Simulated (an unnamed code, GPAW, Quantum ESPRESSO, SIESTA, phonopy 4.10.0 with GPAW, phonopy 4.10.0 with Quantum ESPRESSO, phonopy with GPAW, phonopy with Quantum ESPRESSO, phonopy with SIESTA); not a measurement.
# MgB2 (P6/mmm): modes at Γ in several programs

Aim: the zone-centre modes of MgB2 (P6/mmm) from the forces on displaced atoms, in more than one program.

Program: Quantum ESPRESSO 7.5. Level of theory: DFT LDA, plane waves, GBRV ultrasoft pseudopotentials (first level). Results are calculated unless marked as measured.

Most raw output is cut from this account.

**1. The starting structure**

It takes space group P6/mmm (No. 191, hexagonal). The conventional cell has a = 3.085 Å, b = 3.085 Å, c = 3.523 Å, α = 90.00°, β = 90.00°, γ = 120.00°. Mg has 12 B at 2.51 Å nearest. B has 3 B at 1.78 Å and 6 Mg at 2.51 Å nearest. Farther neighbours are not listed.

**2. A probe with smearing**

A cheap run with smearing and empty bands tells whether the crystal has a gap, which sets the smearing width and the k meshes later on.

This step: DFT LDA, scalar-relativistic, plane waves, PAW; PAW set soft_1 (unnamed code).

input.yaml reads:

```yaml
crystal:
  lattice:
    - [3.085, 0.0, 0.0]
    - [-1.5425, 2.6716883707, 0.0]
    - [0.0, 0.0, 3.523]
  atoms:
    - { symbol: Mg, position: [0.0, 0.0, 0.0] }
    - { symbol: B, position: [0.3333333333, 0.6666666667, 0.5] }
    - { symbol: B, position: [0.6666666667, 0.3333333333, 0.5] }
kpoints:
  mp_grid: { grid: [6, 6, 6] }
hamiltonian:
  xc: lda
  pseudopotentials: { kind: paw, paw: { folder: soft_1 }, xc_functional: pbe }
scf:
  occupations: { method: gaussian, width: 0.1 }
output:
  forces: true
  stress: true
  eigenvalues: true
```

The run is started by

```
dft run input.yaml --threads 4 --pin off --max-ram 9216MiB --backend cpu --events-out ev --progress --plain --runs-dir out
```

The job ended after 0.56 s (4 threads of Intel Xeon at 2.70GHz, shared host; peak memory 0.28 GiB; 1.2 s of CPU time).

Numbers from this step:

| Property | Result |
| --- | --- |
| pressure | -7.472 GPa |
| volume per atom | 9.679 Å³ |
| gap on the k-mesh | 0 eV |

No gap opens on this mesh, so smearing is kept; the start stands at -7.5 GPa.

**3. The level's own cell, Quantum ESPRESSO LDA**

A level has its own equilibrium cell, which is sought here; levels that aren't relaxed below take the first one's cell. Plane waves with GBRV ultrasoft potentials: the basis doesn't move with the atoms and converges with the cutoff.

This step: DFT LDA, plane waves, GBRV ultrasoft pseudopotentials (Quantum ESPRESSO 7.5).

relax.py reads:

```python
import os
import numpy as np
from ase.io import read, write
from ase.calculators.espresso import Espresso, EspressoProfile
from ase.constraints import FixSymmetry
from ase.optimize import BFGS
from ase.filters import FrechetCellFilter

def calculator(label):
    return Espresso(profile=EspressoProfile(command='mpirun -n 4 pw.x -nk 4', pseudo_dir=os.path.abspath('pseudo')), directory=label,
                    pseudopotentials={'Mg': 'Mg.upf', 'B': 'B.upf'}, kpts=(15, 15, 12),
                    input_data=dict(ecutwfc=61.0, ecutrho=366.0, occupations='smearing', smearing='fd', degauss=0.00735, conv_thr=1e-10,
                                    mixing_beta=0.7, electron_maxstep=200, tprnfor=True, tstress=True))

atoms = read('POSCAR')
atoms.set_constraint(FixSymmetry(atoms, symprec=1e-3))
atoms.calc = calculator('relax')
opt = BFGS(FrechetCellFilter(atoms), trajectory='relax.traj')
if not opt.run(fmax=0.002, steps=80):
    raise RuntimeError('relaxation not converged')
print('cell', atoms.cell.cellpar().round(4), 'volume per atom', round(atoms.get_volume() / len(atoms), 4))
```

POSCAR reads:

```
Mg B 
 1.0000000000000000
     3.0850000000000000    0.0000000000000000    0.0000000000000000
    -1.5425000000000000    2.6716883707000001    0.0000000000000000
     0.0000000000000000    0.0000000000000000    3.5230000000000001
 Mg  B  
   1   2
Direct
  0.0000000000000000  0.0000000000000000  0.0000000000000000
  0.3333333333000000  0.6666666667000000  0.5000000000000000
  0.6666666667000000  0.3333333333000000  0.5000000000000000
```

The run is started by

```
python relax.py
```

Step by step:

| step | energy less that of the first step (eV) | volume (Å³) |
| --- | --- | --- |
| 1 | 0.0000 | 29.04 |
| 2 | -0.0077 | 28.86 |
| 3 | -0.0309 | 27.67 |
| 4 | -0.0310 | 27.70 |
| 5 | -0.0314 | 27.74 |
| 6 | -0.0317 | 27.72 |
| 7 | -0.0318 | 27.67 |
| 8 | -0.0318 | 27.64 |
| 9 | -0.0318 | 27.64 |

| conventional cell, symmetrised | before | after | change |
| --- | --- | --- | --- |
| a (Å) | 3.085 | 3.038 | -1.5 % |
| b (Å) | 3.085 | 3.038 | -1.5 % |
| c (Å) | 3.523 | 3.457 | -1.9 % |
| volume (Å³/atom) | 9.68 | 9.21 | -4.8 % |

The relaxed structure:

```
CELL_PARAMETERS angstrom
3.03836 0.00000 0.00000
-1.51918 2.63129 0.00000
0.00000 0.00000 3.45684
ATOMIC_POSITIONS crystal
Mg 0.00000 0.00000 0.00000
B 0.33333 0.66667 0.50000
B 0.66667 0.33333 0.50000
```

Numbers from this step:

```
volume per atom : 9.212 Å³
```

The cutoff is raised for this step, since the stress converges more slowly than the forces and a low one would shrink the cell.

**4. Forces on displaced atoms, Quantum ESPRESSO LDA (own cell)**

At the zone centre all cells move alike, so single atoms of the unit cell are moved, by 0.02 Å along the few directions that symmetry leaves unlike.

forces.py reads:

```python
import os
import numpy as np
from ase.io import read, write
from ase.calculators.espresso import Espresso, EspressoProfile
from glob import glob

def calculator(label):
    return Espresso(profile=EspressoProfile(command='mpirun -n 4 pw.x -nk 4', pseudo_dir=os.path.abspath('pseudo')), directory=label,
                    pseudopotentials={'Mg': 'Mg.upf', 'B': 'B.upf'}, kpts=(15, 15, 12),
                    input_data=dict(ecutwfc=45.0, ecutrho=270.0, occupations='smearing', smearing='fd', degauss=0.00735, conv_thr=1e-10,
                                    mixing_beta=0.7, electron_maxstep=200, tprnfor=True, tstress=False))

forces = []
for name in sorted(glob('POSCAR-*')):
    atoms = read(name, format='vasp')
    atoms.calc = calculator(name.replace('POSCAR', 'disp'))
    forces.append(atoms.get_forces())
    print(name, 'energy', round(atoms.get_potential_energy(), 6), 'eV  largest force', round(float(abs(forces[-1]).max()), 5), 'eV/A', flush=True)
np.save('forces.npy', np.array(forces))
```

POSCAR reads:

```
Mg B 
 1.0000000000000000
     3.0383559028068841    0.0000000000000000    0.0000000000000000
    -1.5191779264034417    2.6312934120029219    0.0000000000000000
     0.0000000000000000    0.0000000000000000    3.4568390000000000
 Mg  B  
   1   2
Direct
  0.0000000000000000  0.0000000000000000  0.0000000000000000
  0.3333333333333333  0.6666666666666666  0.4999999999999999
  0.6666666666666666  0.3333333333333333  0.4999999999999999
```

displace.py reads:

```python
import phonopy
from phonopy.interface.calculator import read_crystal_structure, write_supercells_with_displacements

cell, info = read_crystal_structure('POSCAR', interface_mode='vasp')
ph = phonopy.Phonopy(cell, supercell_matrix=[1, 1, 1], primitive_matrix='P')
ph.generate_displacements(distance=0.02)
write_supercells_with_displacements('vasp', ph.supercell, ph.supercells_with_displacements)
ph.save('phonopy_disp.yaml')
print(len(ph.supercells_with_displacements), 'displaced supercells of', len(ph.supercell), 'atoms')
```

The run is started by

```
python displace.py
python forces.py
```

The largest force components lie between 0.11 and 0.18 eV/Å. The forces are taken at 45 Ry, well under the cutoff of the relaxation, so they carry a larger basis error.

**5. Force constants by phonopy, Quantum ESPRESSO LDA (own cell)**

Forces over shifts give the constants, symmetry fills in the rest, and the drift of the forces is removed so that the acoustic modes vanish at Γ.

phonons.py reads:

```python
import numpy as np
import phonopy

ph = phonopy.load('phonopy_disp.yaml', produce_fc=False, is_nac=False)
f = np.load('forces.npy')
ph.forces = f - f.mean(axis=1, keepdims=True)
ph.produce_force_constants()
ph.symmetrize_force_constants()
ph.run_qpoints([[0, 0, 0]])
print('THz', np.round(ph.qpoints.frequencies[0], 3))
ph.set_irreps([0, 0, 0], degeneracy_tolerance=0.05)
ph.show_irreps()
```

The run is started by

```
python phonons.py
```

Numbers from this step:

```
highest optical zone-centre mode (no LO-TO term) : 706.5 cm⁻¹
lowest optical zone-centre mode                  : 347.8 cm⁻¹
```

No LO-TO term; unit eigenvectors of the mass-weighted matrix. Modes at Γ, with each element's share of the kinetic energy:

| mode | frequency (cm⁻¹) | Mg % | B % |
| --- | --- | --- | --- |
| 1 | 0.0 | 53 | 47 |
| 2 | 0.0 | 53 | 47 |
| 3 | 0.0 | 53 | 47 |
| 4 | 347.8 | 47 | 53 |
| 5 | 347.8 | 47 | 53 |
| 6 | 415.6 | 47 | 53 |
| 7 | 611.6 | 0 | 100 |
| 8 | 611.6 | 0 | 100 |
| 9 | 706.5 | 0 | 100 |

Displacements in mode 4 (347.8 cm⁻¹), the largest set to 1:
```
Mg1  0.00  0.89  0.00
B2   0.00 -1.00  0.00
B3   0.00 -1.00  0.00
```

Displacements in mode 9 (706.5 cm⁻¹), the largest set to 1:
```
Mg1  0.00  0.00  0.00
B2   0.00  0.00  1.00
B3   0.00  0.00 -1.00
```

The lowest optical mode at Γ lies at 348 cm⁻¹.

**6. Relaxing the cell, GPAW LDA**

A level has its own equilibrium cell, which is sought here; levels that aren't relaxed below take the first one's cell. Plane waves don't move with the atoms and converge with the cutoff; the PAW setups add fixed atomic parts.

This step: DFT LDA, scalar-relativistic, plane waves, GPAW PAW setups (GPAW 26.7.0).

relax.py reads:

```python
import os
import numpy as np
from ase.io import read, write
from gpaw import GPAW, PW, FermiDirac
from ase.constraints import FixSymmetry
from ase.optimize import BFGS
from ase.filters import FrechetCellFilter

def calculator(label):
    return GPAW(mode=PW(850), xc='LDA', kpts={'size': (15, 15, 12), 'gamma': True}, occupations=FermiDirac(0.1),
                convergence={'forces': 1e-4, 'density': 1e-7}, maxiter=200, txt=label + '.txt')

atoms = read('POSCAR')
atoms.set_constraint(FixSymmetry(atoms, symprec=1e-3))
atoms.calc = calculator('relax')
opt = BFGS(FrechetCellFilter(atoms), trajectory='relax.traj')
if not opt.run(fmax=0.002, steps=80):
    raise RuntimeError('relaxation not converged')
print('cell', atoms.cell.cellpar().round(4), 'volume per atom', round(atoms.get_volume() / len(atoms), 4))
```

POSCAR is that of step 4.

The run is started by

```
mpirun -n 4 gpaw python relax.py
```

Step by step:

| step | energy less that of the first step (eV) | volume (Å³) |
| --- | --- | --- |
| 1 | 0.0000 | 27.64 |
| 2 | 0.0000 | 27.63 |
| 3 | 0.0000 | 27.56 |

| conventional cell, symmetrised | before | after | change |
| --- | --- | --- | --- |
| a (Å) | 3.038 | 3.035 | -0.1 % |
| b (Å) | 3.038 | 3.035 | -0.1 % |
| c (Å) | 3.457 | 3.455 | -0.0 % |
| volume (Å³/atom) | 9.21 | 9.19 | -0.3 % |

The relaxed structure:

```
CELL_PARAMETERS angstrom
3.03499 0.00000 0.00000
-1.51750 2.62838 0.00000
0.00000 0.00000 3.45549
ATOMIC_POSITIONS crystal
Mg 0.00000 0.00000 0.00000
B 0.33333 0.66667 0.50000
B 0.66667 0.33333 0.50000
```

Worked out from the results:

* volume per atom: 9.188 Å³

Its volume is 0.3 % below that of the first level. The cutoff is raised for this step, since the stress converges more slowly than the forces and a low one would shrink the cell.

**7. Displaced cells, GPAW LDA (own cell)**

forces.py reads:

```python
import os
import numpy as np
from ase.io import read, write
from gpaw import GPAW, PW, FermiDirac
from glob import glob
from ase.parallel import parprint, world

def calculator(label):
    return GPAW(mode=PW(650), xc='LDA', kpts={'size': (15, 15, 12), 'gamma': True}, occupations=FermiDirac(0.1),
                convergence={'forces': 1e-4, 'density': 1e-7}, maxiter=200, txt=label + '.txt')

forces = []
for name in sorted(glob('POSCAR-*')):
    atoms = read(name, format='vasp')
    atoms.calc = calculator(name.replace('POSCAR', 'disp'))
    forces.append(atoms.get_forces())
    parprint(name, 'energy', round(atoms.get_potential_energy(), 6), 'eV  largest force', round(float(abs(forces[-1]).max()), 5), 'eV/A', flush=True)
if world.rank == 0:
    np.save('forces.npy', np.array(forces))
```

POSCAR reads:

```
Mg B 
 1.0000000000000000
     3.0349930856179235    0.0000000000000000    0.0000000000000000
    -1.5174965178089621    2.6283811268889981    0.0000000000000000
     0.0000000000000000    0.0000000000000000    3.4554945999999997
 Mg  B  
   1   2
Direct
  0.0000000000000000  0.0000000000000000  0.0000000000000000
  0.3333333333333333  0.6666666666666666  0.5000000000000000
  0.6666666666666666  0.3333333333333333  0.5000000000000000
```

displace.py is that of step 4.

The run is started by

```
python displace.py
mpirun -n 4 gpaw python forces.py
```

Worked out from the results:

```yaml
net_force_left_over_by_displaced_cell: 0, 0 eV/Å
```

The largest force components lie between 0.11 and 0.18 eV/Å. The forces are taken at 650 eV, well under the cutoff of the relaxation, so they carry a larger basis error.

**8. Force constants by phonopy, GPAW LDA (own cell)**

phonons.py is that of step 5.

The run is started by

```
python phonons.py
```

Worked out from the results:

```yaml
highest_optical_zone_centre_mode_no_lo_to_term: 708.9 cm⁻¹
lowest_optical_zone_centre_mode: 348.0 cm⁻¹
```

No LO-TO term; unit eigenvectors of the mass-weighted matrix. The modes at Γ (shares of kinetic energy by element, %):

| mode | frequency (cm⁻¹) | Mg % | B % |
| --- | --- | --- | --- |
| 1 | 0.0 | 53 | 47 |
| 2 | 0.0 | 53 | 47 |
| 3 | 0.0 | 53 | 47 |
| 4 | 348.0 | 47 | 53 |
| 5 | 348.0 | 47 | 53 |
| 6 | 416.4 | 47 | 53 |
| 7 | 611.8 | 0 | 100 |
| 8 | 611.8 | 0 | 100 |
| 9 | 708.9 | 0 | 100 |

The highest optical mode goes from 706.5 cm⁻¹ in the first level to 708.9 cm⁻¹, in a cell 0.3 % smaller, which alone would push it that way.

**9. Side by side: Quantum ESPRESSO LDA GBRV ultrasoft 45 (own cell) and GPAW LDA 650 (own cell)**

Modes are matched by rank at each shared wavevector, so modes of unlike symmetry can be paired where their order differs.

Worked out from the results:

```yaml
root_mean_square_difference: 1.03 cm⁻¹
largest_difference: 2.4 cm⁻¹
```

Mode numbers are those of the first run; the acoustic modes at Γ are left out. Frequencies side by side, by row:

| q (reciprocal lattice) | mode | Quantum ESPRESSO LDA GBRV ultrasoft 45 (own cell) (cm⁻¹) | GPAW LDA 650 (own cell) (cm⁻¹) |
| --- | --- | --- | --- |
| 0 0 0 | 4 | 347.8 | 348 |
| 0 0 0 | 5 | 347.8 | 348 |
| 0 0 0 | 6 | 415.6 | 416.4 |
| 0 0 0 | 7 | 611.6 | 611.8 |
| 0 0 0 | 8 | 611.6 | 611.8 |
| 0 0 0 | 9 | 706.5 | 708.9 |

The largest difference on the solved modes is 2.4 cm⁻¹, 0.34 % of the first level's highest frequency.

**10. Relaxing the cell, SIESTA LDA DZP**

A level has its own equilibrium cell, which is sought here; levels that aren't relaxed below take the first one's cell. Strictly confined atomic orbitals (DZP) keep the basis small; forces then carry an error of the basis and a ripple from the real-space grid.

This step: DFT LDA, numerical atomic orbitals (DZP), PseudoDojo norm-conserving pseudopotentials converted to PSML (SIESTA 5.4.2).

relax.py reads:

```python
import os
import numpy as np
from ase.io import read, write
from ase.units import Rydberg
from ase.calculators.siesta import Siesta
from ase.calculators.siesta.parameters import Species
from ase.constraints import FixSymmetry
from ase.optimize import BFGS
from ase.filters import FrechetCellFilter

def calculator(label):
    return Siesta(label='siesta', directory=label, command='mpirun -n 4 siesta < PREFIX.fdf > PREFIX.out', xc='PW92', basis_set='DZP',
                  energy_shift=0.005 * Rydberg, mesh_cutoff=800 * Rydberg, spin='non-polarized', pseudo_path=os.path.abspath('pseudo'), symlink_pseudos=True,
                  species=[Species(symbol=e, basis_set='DZP', pseudopotential=e + '.psml') for e in ['Mg', 'B']],
                  fdf_arguments={'kgrid.MonkhorstPack': ['15 0 0 0.0', '0 15 0 0.0', '0 0 12 0.0'], 'SCF.DM.Tolerance': 1e-6, 'MaxSCFIterations': 200, 'SCF.MustConverge': True,
                                 'ElectronicTemperature': '0.1 eV', 'SCF.Mixer.Weight': 0.2, 'SCF.Mixer.History': 8, 'Diag.ParallelOverK': True,
                                 'Grid.CellSampling': ['0.5 0.5 0.0', '0.5 0.0 0.5', '0.0 0.5 0.5']})

atoms = read('POSCAR')
atoms.set_constraint(FixSymmetry(atoms, symprec=1e-3))
atoms.calc = calculator('relax')
opt = BFGS(FrechetCellFilter(atoms), trajectory='relax.traj')
if not opt.run(fmax=0.002, steps=80):
    raise RuntimeError('relaxation not converged')
print('cell', atoms.cell.cellpar().round(4), 'volume per atom', round(atoms.get_volume() / len(atoms), 4))
```

POSCAR reads:

```
Mg B 
 1.0000000000000000
     3.0383559028068841    0.0000000000000000    0.0000000000000000
    -1.5191779264034417    2.6312934120029219    0.0000000000000000
     0.0000000000000000    0.0000000000000000    3.4568390000000000
 Mg  B  
   1   2
Direct
  0.0000000000000000  0.0000000000000000  0.0000000000000000
  0.3333333333333333  0.6666666666666666  0.4999999999999999
  0.6666666666666666  0.3333333333333333  0.4999999999999999
```

The run is started by

```
python relax.py
```

Step by step:

| step | energy less that of the first step (eV) | volume (Å³) |
| --- | --- | --- |
| 1 | 0.0000 | 27.64 |
| 2 | -0.0049 | 27.76 |
| 3 | -0.0171 | 28.46 |
| 4 | -0.0171 | 28.47 |
| 5 | -0.0171 | 28.48 |
| 6 | -0.0171 | 28.48 |

| conventional cell, symmetrised | before | after | change |
| --- | --- | --- | --- |
| a (Å) | 3.038 | 3.078 | +1.3 % |
| b (Å) | 3.038 | 3.078 | +1.3 % |
| c (Å) | 3.457 | 3.471 | +0.4 % |
| volume (Å³/atom) | 9.21 | 9.49 | +3.0 % |

The relaxed structure:

```
CELL_PARAMETERS angstrom
3.07813 0.00000 0.00000
-1.53906 2.66574 0.00000
0.00000 0.00000 3.47081
ATOMIC_POSITIONS crystal
Mg 0.00000 0.00000 0.00000
B 0.33333 0.66667 0.50000
B 0.66667 0.33333 0.50000
```

Numbers from this step:

| Property | Result |
| --- | --- |
| volume per atom | 9.493 Å³ |

Its volume is 3.0 % above that of the first level.

(Continued in part 2 of 2.)

[Host names and launcher messages were left out of these logs when they were recorded.]

[Logs are printed without paths, hosts, clocks, repeated set-up lines and the standing remarks that a program may print on its own settings, such as how far it seeks lower states.]

[Hosts, paths, dates, database ids (printed as entryN), source tags and the programs' standing remarks are cut or masked in the printed files.]
